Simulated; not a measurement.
# Formation energy and levels of the interstitial Na_i (void) in In2O3 (R-3c)

Charge states of Na_i (void) in In2O3 (R-3c), set against the band edges. Model: a cell of 80 host atoms with 1 Na put in.

Calculated with an electronic-structure code; place-levels on r2SCAN runs: charge-transition levels and formation energies with image-charge correction and potential alignment at the atomic sites; PAW set soft_1.

**What experiment says.**

“Fabrication and performance enhancement of an In2O3/BiVO4 heterojunction for N-butanol gas sensing applications” (2024, pmc:11650617) reports for In2O3, rhombohedral (corundum-type), from the matched diffraction card and hexagonal indexing, by UV-visible absorption, Tauc-type extrapolation (hydrothermally grown microspheres, annealed at 400 C): band gap (optical gap from linear extrapolation of the absorption edge) 3.08 eV [Tauc-type extrapolation of powder absorption edge; transition type (direct or indirect) …].

### Step 1. Starting point

The cell holds 81 atoms: 32 In, 48 O and 1 Na. Its edges and angles: a = 11.607 Å, b = 11.607 Å, c = 11.607 Å, α = 56.7°, β = 56.7°, γ = 56.7°. It derives from In2O3 (space group R-3c). Nearest the centre at fractional (0.267, 0.221, 0.262): Na81 at 0.00 Å, O8 at 2.10 Å, O7 at 2.10 Å, In1 at 2.10 Å, In3 at 2.10 Å, O6 at 2.31 Å, O10 at 2.31 Å, O9 at 2.50 Å.

Structure file:

```xyz
81
Lattice="5.5087 3.1804 9.7090 -5.5087 3.1804 9.7090 0.0000 -6.3609 9.7090" Properties=species:S:1:pos:R:3 pbc="T T T"
In    0.0000    0.0000    9.3634
In    0.0000    0.0000   12.4819
In    0.0000    0.0000    5.2001
In    0.0000    0.0000    2.0816
O    -1.9374   -0.1753    6.0681
O     0.8169    1.7655    6.0681
O     1.1205   -1.5902    6.0681
O     1.9374    0.1753    8.4954
O    -1.1205    1.5902    8.4954
O    -0.8169   -1.7655    8.4954
In    0.0000   -3.1804   14.2179
In    0.0000   -3.1804   17.3364
In    0.0000   -3.1804   10.0546
In    0.0000   -3.1804    6.9361
O    -1.9374   -3.3557   10.9226
O     0.8169   -1.4149   10.9226
O     1.1205   -4.7707   10.9226
O     1.9374   -3.0052   13.3499
O    -1.1205   -1.5902   13.3499
O    -0.8169   -4.9460   13.3499
In   -2.7543    1.5902   14.2179
In   -2.7543    1.5902   17.3364
In   -2.7543    1.5902   10.0546
In   -2.7543    1.5902    6.9361
O    -4.6918    1.4149   10.9226
O    -1.9374    3.3557   10.9226
O    -1.6338    0.0000   10.9226
O    -0.8169    1.7655   13.3499
O    -3.8749    3.1804   13.3499
O    -3.5713   -0.1753   13.3499
In   -2.7543   -1.5902   19.0724
In   -2.7543   -1.5902   22.1909
In   -2.7543   -1.5902   14.9091
In   -2.7543   -1.5902   11.7906
O    -4.6918   -1.7655   15.7771
O    -1.9374    0.1753   15.7771
O    -1.6338   -3.1804   15.7771
O    -0.8169   -1.4149   18.2044
O    -3.8749    0.0000   18.2044
O    -3.5713   -3.3557   18.2044
In    2.7543    1.5902   14.2179
In    2.7543    1.5902   17.3364
In    2.7543    1.5902   10.0546
In    2.7543    1.5902    6.9361
O     0.8169    1.4149   10.9226
O     3.5713    3.3557   10.9226
O     3.8749    0.0000   10.9226
O     4.6918    1.7655   13.3499
O     1.6338    3.1804   13.3499
O     1.9374   -0.1753   13.3499
In    2.7543   -1.5902   19.0724
In    2.7543   -1.5902   22.1909
In    2.7543   -1.5902   14.9091
In    2.7543   -1.5902   11.7906
O     0.8169   -1.7655   15.7771
O     3.5713    0.1753   15.7771
O     3.8749   -3.1804   15.7771
O     4.6918   -1.4149   18.2044
O     1.6338    0.0000   18.2044
O     1.9374   -3.3557   18.2044
In    0.0000    3.1804   19.0724
In    0.0000    3.1804   22.1909
In    0.0000    3.1804   14.9091
In    0.0000    3.1804   11.7906
O    -1.9374    3.0052   15.7771
O     0.8169    4.9460   15.7771
O     1.1205    1.5902   15.7771
O     1.9374    3.3557   18.2044
O    -1.1205    4.7707   18.2044
O    -0.8169    1.4149   18.2044
In    0.0000    0.0000   23.9269
In    0.0000    0.0000   27.0454
In    0.0000    0.0000   19.7636
In    0.0000    0.0000   16.6451
O    -1.9374   -0.1753   20.6316
O     0.8169    1.7655   20.6316
O     1.1205   -1.5902   20.6316
O     1.9374    0.1753   23.0589
O    -1.1205    1.5902   23.0589
O    -0.8169   -1.7655   23.0589
Na    0.2492   -0.1152    7.2817
```

Screening for the image-charge correction: ε∞ = (5.22, 5.22, 4.98), ε0 = (12.14, 12.14, 15.15), computed on the host (DFPT, PBEsol, on the r2SCAN cell), and a cell off the functional's own equilibrium shifts the ionic part.

The cell's shortest repeat is 11.0 Å.

### Step 2. The runs of each charge state

Levels follow from differences of total energies between charge states, each relaxed by itself.

Each atom starts 0.05 Å or so off its site in a random direction. Forces are taken at one point at (¼, ¼, ¼). The cell holds 1 electron fewer than the neutral one, with a uniform background that keeps it neutral on the whole.

The sampling was tested on the host first: at the k-points planned (1x1x1 shifted 0.25 0.25 0.25) its energy lies 0.006 eV an atom from the dense-mesh value, under the bound of 0.02 eV set for this test; that bounds the host's error, not the defect's.

One of the inputs; charge, spin and start change from state to state.

File qp1.relax/input.yaml:

```yaml
crystal:
  lattice:
    - [2.75434774, 1.59022343, 4.85449674]
    - [-2.75434774, 1.59022343, 4.85449674]
    - [0.0, -3.1804468, 4.85449676]
  atoms:
    - { symbol: In, position: [0.64293421, 0.64293421, 0.64293421] }
    - { symbol: In, position: [0.85706579, 0.85706579, 0.85706579] }
    - { symbol: In, position: [0.35706579, 0.35706579, 0.35706579] }
    - { symbol: In, position: [0.14293421, 0.14293421, 0.14293421] }
    - { symbol: O, position: [0.04658888, 0.75, 0.45341112] }
    - { symbol: O, position: [0.75, 0.45341112, 0.04658888] }
    - { symbol: O, position: [0.45341112, 0.04658888, 0.75] }
    - { symbol: O, position: [0.95341112, 0.25, 0.54658888] }
    - { symbol: O, position: [0.54658888, 0.95341112, 0.25] }
    - { symbol: O, position: [0.25, 0.54658888, 0.95341112] }
  supercell: [2, 2, 2]
  defects:
    - { interstitial: { symbol: Na, position: [0.266581, 0.22134, 0.262079] } }
total_charge: 1
basis:
  ecutwfc: 500
  xc_grid: 2
hamiltonian:
  xc: r2scan
  pseudopotentials: { kind: paw, paw: { folder: soft_1 } }
kpoints:
  mp_grid: { grid: [1, 1, 1], shift: [0.25, 0.25, 0.25] }
scf:
  occupations: { method: fixed }
  max_iter: 80
output:
  forces: true
  charged_corrections:
    epsilon: [5.22, 5.22, 4.98]
    static_epsilon: [12.14, 12.14, 15.15]
relax:
  f_tol: 0.02
  max_steps: 80
  random_displacement: { amplitude: 0.05, seed: 6514 }
checkpoint:
  write: "../qp1.relax.run"
  compress: false
  write_wavefunctions: true
  write_every: 100000
```

Run with:

```sh
$ dft run input.yaml --threads 4 --pin off --max-ram 15073MiB --backend cpu --events-out ev --progress --plain --runs-dir out
```

Defect states can disperse in a cell of this size, so the energy is taken again at a 2×2×2 shifted mesh, on the relaxed structure.

The run of this state that the levels use, under r2SCAN:

File qp1.point/input.yaml:

```yaml
crystal:
  checkpoint: "../qp1.relax.run"
  host: checkpoint
total_charge: 1
basis:
  ecutwfc: 500
  xc_grid: 2
hamiltonian:
  xc: r2scan
  pseudopotentials: { kind: paw, paw: { folder: soft_1 } }
kpoints:
  mp_grid: { grid: [2, 2, 2], shift: [0.5, 0.5, 0.5] }
scf:
  occupations: { method: fermi_dirac, width: 0.01 }
  max_iter: 80
output:
  forces: true
  eigenvalues: true
  charged_corrections:
    epsilon: [5.22, 5.22, 4.98]
    static_epsilon: [12.14, 12.14, 15.15]
    defect_position: [0.266581, 0.22134, 0.262079]
  eigenstates: { localisation: true }
  populations: true
  band_densities: [{ bands: [v1, v1] }, { bands: [c1, c1] }]
  write_density: true
  write_potential: true
  volumetric_format: npy
checkpoint:
  read: "../qp1.relax.run"
  write: "../qp1.point.run"
  compress: false
  write_wavefunctions: false
  write_every: 100000
```

Relaxations under r2SCAN at one point at (¼, ¼, ¼); times on 4 threads of Arm Neoverse V1, shared host:

| charge | moment (μB) | occupations | outcome | steps | largest displacement against the far atoms (Å) | time |
| --- | --- | --- | --- | --- | --- | --- |
| 0 | 1 | fixed | converged | 5 | 0.38 | 9.7 min |
| +1 | 0 | fixed | converged | 6 | 0.37 | 4.6 min |

Single points under r2SCAN at a 2×2×2 shifted mesh; times on 4 threads of Arm Neoverse V1, shared host:

| charge | moment (μB) | occupations | outcome | time |
| --- | --- | --- | --- | --- |
| 0 | 1 | fermi-dirac | converged | 9.1 min |
| +1 | 0 | fermi-dirac | converged | 4.1 min |

Distances (Å) from Na81 to the nearest atoms after relaxation with r2SCAN:

| charge | moment (μB) | 1. | 2. | 3. | 4. | 5. | 6. |
| --- | --- | --- | --- | --- | --- | --- | --- |
| 0 | 1 | O 2.25 | O 2.25 | O 2.25 | O 2.25 | O 2.25 | O 2.25 |
| +1 | 0 | O 2.25 | O 2.25 | O 2.25 | O 2.25 | O 2.25 | O 2.25 |

### Step 3. Placing the levels, r2SCAN

A charged cell interacts with its images and the background, and its potential has another zero than the host's. place-levels removes the first by a point-charge model, screened by the static dielectric constant since the ions have relaxed around the charge, and the second by comparing potentials at atoms far from the defect.

The host is a run of the defect-free crystal in the same cutoffs, grids and k-points, so that basis and sampling errors cancel in part in the differences. The host is run in a cell of 10 atoms on a matching mesh. Its band edges are searched through the zone by a band path, so the gap is smaller than, or equal to, that on the mesh. Chemical potentials are energies per atom of Na (bcc), run with the same functional and cutoff.

File levels.point.yaml:

```yaml
host:
  run: host.point.run
states: [q0_M1.point.run, qp1.point.run]
geometry_from:
  q0_M1.point.run: q0_M1.relax.run
  qp1.point.run: qp1.relax.run
  host.point.run: host.relax.run
chemical_potentials:
  Na:
    energy: -1488.616329
    dataset: <sha256 of the dataset>
epsilon: [5.22, 5.22, 4.98]
static_epsilon: [12.14, 12.14, 15.15]
vertical:
  - { from: qp1.point.run, to: qp1.point_neutral.run }
```

Run with:

```sh
$ dft place-levels levels.point.yaml -- --threads 4 --pin off --max-ram 15073MiB
```

Numbers of over 12 decimals in the logs are rounded to 6 here.

Log:

```text
[... repeated set-up lines and file paths are left out, and long positions are rounded to six places ...]
(+1/0) 1.815 eV above the valence edge (+2.840 eV without the band-filling correction), in the conduction band
formation energy of charge +1: -2.026 eV with the Fermi level at the valence edge
formation energy of charge 0: -0.211 eV with the Fermi level at the valence edge
vertical +1 to 0: no energy, since no alignment is typed
  the change from vertical[0].from (qp1.point.run) to vertical[0].to (qp1.point_neutral.run): by its potential at epsilon [5.22, 5.22, 4.98] it is spread over the cell along a vector, with an rms radius of about 7.6 Å (4.4 4.4 4.4 Å across the planes of the [...]
  edges by r2scan, gap 1.801 eV; the host is sampled to repeats of 22.03 Å
  the defect's cells are sampled to repeats of 22.03 Å, like sampling
  charge +1: -208392.6359 eV with its correction of +0.270 eV, at epsilon [12.14, 12.14, 15.15], aligned at sites: +0.1118 eV, mean over 26 atomic sites at or beyond 5.51 Å from the defect at [0.2666, 0.2213, 0.2621], with +0.000000 for the charge's moments [...]
  charge 0: +0.000 eV for its dipole among its images, +0.000 omitted
  of states[1] (qp1.point.run): it parts from the run at its places by a charge that spreads by about 4.4 Å along one vector (1.6 Å or more is wide), by its potential at epsilon [5.22, 5.22, 4.98], taken for that of held ions (one typed too small widens it), [...]
  of states[0] (q0_M1.point.run): a band-filling correction moves a carrier to the host's band edge, which changes its energy by -1.025 eV; its displacements don't fall off away from the defect: farther atoms stand 0.04 Å off the host's places. [...]
  of vertical[0].from (qp1.point.run): its displacements don't fall off away from the defect: farther atoms stand 0.039 Å off the host's places. [...]
  of vertical[0].to (qp1.point_neutral.run): its displacements don't fall off away from the defect: farther atoms stand 0.039 Å off the host's places. [...]
```

Run time: 0.21 s. Hardware: 4 threads of Arm Neoverse V1, shared host.

Levels between the charges placed, in eV above the valence top:

|  | gap (eV) | (+1/0) |
| --- | --- | --- |
| r2SCAN | 1.80 | 1.82 |

Corrections by state:

| charge | moment (μB) | image terms and alignment (eV) | band filling (eV) | ε used | over the lowest of its charge, as the program ranks them, band filling apart (eV) |
| --- | --- | --- | --- | --- | --- |
| +1 | 0.0 | 0.270 | - | principal values (12.14, 12.14, 15.15) | 0.000 |
| 0 | 1.0 | 0.000 | -1.025 | - | 0.000 |

The charged structures listed were also run neutral, and place-levels reads from each pair, by the potential or the spins, how wide the charge is by which they differ; that can be the carrier of either run.

| charge | rms radius (Å) | spread where it is widest against the cell (Å) | wide from (Å) | reading |
| --- | --- | --- | --- | --- |
| +1 | 7.6 | 4.38 | 1.57 | wide |

The neutral runs of these pairs need not share the spin of the lowest neutral state, and very wide values only mean spread over the cell.

From the program's caveats on the states, each cut to its opening words:

- charge +1: it parts from the run at its places by a charge that spreads by about 4.4 Å along one vector (1.6 Å or more is wide), by its potential at epsilon [5.22, 5.22, [...]
- charge +1: its displacements don't fall off away from the defect: farther atoms stand 0.039 Å off the host's places
- charge 0 (1 μB): a band-filling correction moves a carrier to the host's band edge, which changes its energy by -1.025 eV
- charge 0 (1 μB): its displacements don't fall off away from the defect: farther atoms stand 0.04 Å off the host's places
- charge 0 (1 μB): its moments are held at its close (magnetization.spin_locking), by a field of 0.488 eV a Bohr magneton, and its energy and levels are of the state that this [...]
- charge 0 (1 μB): flagged: stability check not made

Formation energies (eV), elemental references (Δμ(Na) = 0.00 eV):

| charge | Fermi level at the valence top | at the conduction bottom |
| --- | --- | --- |
| +1 | -2.03 | -0.22 |
| 0 | -0.21 | -0.21 |

### Step 4. The same at the relaxations' own k-points

The relaxations' own energies give the levels at their sampling, for comparison.

File levels.relax_mesh.yaml:

```yaml
host:
  run: host.relax.run
states: [q0_M1.relax.run, qp1.relax.run]
chemical_potentials:
  Na:
    energy: -1488.616329
    dataset: <sha256 of the dataset>
```

Run with:

```sh
$ dft place-levels levels.relax_mesh.yaml -- --threads 4 --pin off --max-ram 15073MiB
```

Log:

```text
[...]
formation energy of charge +1: -2.027 eV with the Fermi level at the valence edge
formation energy of charge 0: -0.214 eV with the Fermi level at the valence edge
  edges by r2scan, gap 1.795 eV; the host is sampled to repeats of 11.02 Å
[... the lines on each state left out ...]
```

It took 0.08 s on 4 threads.

Levels between neighbouring charges, in eV above the valence top:

|  | gap (eV) | (+1/0) |
| --- | --- | --- |
| one point at (¼, ¼, ¼) | 1.80 | 1.81 |
| a 2×2×2 shifted mesh | 1.80 | 1.82 |

Going from one point at (¼, ¼, ¼) to a 2×2×2 shifted mesh moves formation energies against the elements by up to 0.00 eV; band-filling terms, which differ between samplings, are in these energies.

### Step 5. Summary of results

```
gap of the host                                                             : 1.80 eV (r2SCAN)
level (plus 1/0)                                                            : 1.82 eV above the valence top, past the conduction bottom (2.84 eV above the valence top without the band-filling term)
lowest of the charges placed, just above the valence top (0.02 eV)          : +1
lowest of the charges placed, just below the conduction bottom (0.02 eV)    : +1
lowest formation energy at mid-gap of the charges run, elemental references : -1.13 eV
```

What this shows: Of the charges placed (0 and +1), +1 is the lowest from 0.02 eV above the valence top to 0.02 eV below the conduction bottom, a gap of 1.80 eV. Charges above +1 and below 0 were not placed, so these runs say nothing of levels that involve them. States placed: +1 at 0 μB; 0 at 1 μB. Other spin states or structures, where not listed, weren't placed. The program finds carriers beyond a band edge of the host and adds a band-filling term at charge 0 (-1.02 eV); steps to such a charge show no bound level, and a defect level inside a band would be read the same way. Na is taken at its element; compounds, which aren't counted here, bound the chemical potentials and would shift these formation energies. The lowest formation energy (elemental references) is negative across the gap, so the defect would form by itself: these chemical potentials lie beyond what competing compounds allow, or the host is unstable against it. Going from one point at (¼, ¼, ¼) to a 2×2×2 shifted mesh moves formation energies against the elements by up to 0.00 eV; band-filling terms, which differ between samplings, are in these energies. Limits: r2SCAN makes the gap too small and tends to spread out bound carriers; where a gas molecule sets a chemical potential or the host's formation energy, its binding is uncorrected; spin–orbit coupling, which can matter with heavy atoms, is left out.

Comparison with the measured values:

| quantity | measured | r2SCAN |
| --- | --- | --- |
| band gap (least gap of the host; the measured gap is an optical one, which needn't be the least gap) (eV) | 3.08 | 1.80 (-1.28 eV) |

Measured values from pmc:11650617 (2024).

**Verdict.** The band gap is off by -1.28 eV. Local and semilocal functionals usually give gaps below the measured ones. An optical gap can lie under the band gap by the exciton's binding. Spin-orbit coupling, left out here, can change the gap with such heavy elements. Zero-point and thermal motion shift the measured gap.

[Logs are printed without paths, hosts, clocks, repeated set-up lines and the standing remarks that a program may print on its own settings, such as how far it seeks lower states.]

[Hosts, paths, dates, database ids (printed as entryN), source tags and the programs' standing remarks are cut or masked in the printed files.]

[Where a table of states has a column of steps, it counts the stored structures, which are thinned; the runs took as many ionic steps or more.]

[A defect's name tells the site on which it was built; relaxed atoms can leave that site.]

[For some hosts the program warned that the k-mesh of the response run may be too coarse for force constants and the static dielectric constant; such warnings are not shown here.]
